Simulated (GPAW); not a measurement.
**GaP (F-43m): refractive index against wavelength**

The refractive index of GaP (F-43m) below the direct gap (1.89 eV on the mesh) is read from one computed spectrum, n = √(Re ε).

Symmetry: F-43m, No. 216, cubic system. The conventional cell has a = 5.451 Å, b = 5.451 Å, c = 5.451 Å, α = 90.00°, β = 90.00°, γ = 90.00°. Around Ga on site a lie 4 P at 2.36 Å. Around P on site c lie 4 Ga at 2.36 Å.

Method: GPAW 26.7.0, PBE, RPA, k-mesh 11×11×11, local fields up to 50 eV, Lorentzian half width 0.12 eV.

Launch of the response step: `OMP_NUM_THREADS=1 python df.py`. The run took 45 s, its band step included, on 1 thread of Arm Neoverse V1 (shared host).

```
wavelength (nm)  photon energy E (eV)       n
           3000                 0.413  3.1339
           2000                 0.620  3.1531
           1550                 0.800       ?
           1310                 0.946  3.2023
           1064                 1.165  3.2512
```

In the single-oscillator model n² − 1 = E₀E_d/(E₀² − E²), so 1/(n² − 1) = E₀/E_d − E²/(E₀E_d) is linear in E².

Working, on the rows shown:

| x = E² (eV²) | y = 1/(n² − 1) |
| --- | --- |
| 0.170801 | 0.113362 |
| 0.384302 | 0.111831 |
| 0.895757 | 0.108053 |
| 1.35784 | 0.10449 |

Means: x̄ = 0.70218, ȳ = 0.10943. Σ(x − x̄)(y − ȳ) = -0.006358, Σ(x − x̄)² = 0.8508. Slope = -0.006358 / 0.8508 = -0.007473; intercept = ȳ − slope · x̄ = 0.11468. Turned back into n, the line misses the rows shown by at most 0.00088.

Fill in the last column of the withheld row.

At x = 0.63984 the line gives y = 0.1099, that is 3.1779. The run gave 3.1771, so the interpolation is off by 0.00082, 0.7 % of the range in the table.

Refitted with all rows, the slope is -0.007477 and the intercept 0.1147. These give E₀ = √(intercept/−slope) = 3.92 eV and E_d = E₀/intercept = 34.1 eV; E₀ is 2.1 times the direct gap. The electronic limit at long wavelengths, without lattice vibrations, is n = √(1 + 1/intercept) = 3.117. Excitons are left out; PBE gaps are as a rule too small. The values come from a sum over the points of one k-mesh and carry its error, which grows as the direct gap shrinks. Spin-orbit coupling is left out.

[Logs are printed without paths, hosts, clocks, repeated set-up lines and the standing remarks that a program may print on its own settings, such as how far it seeks lower states.]
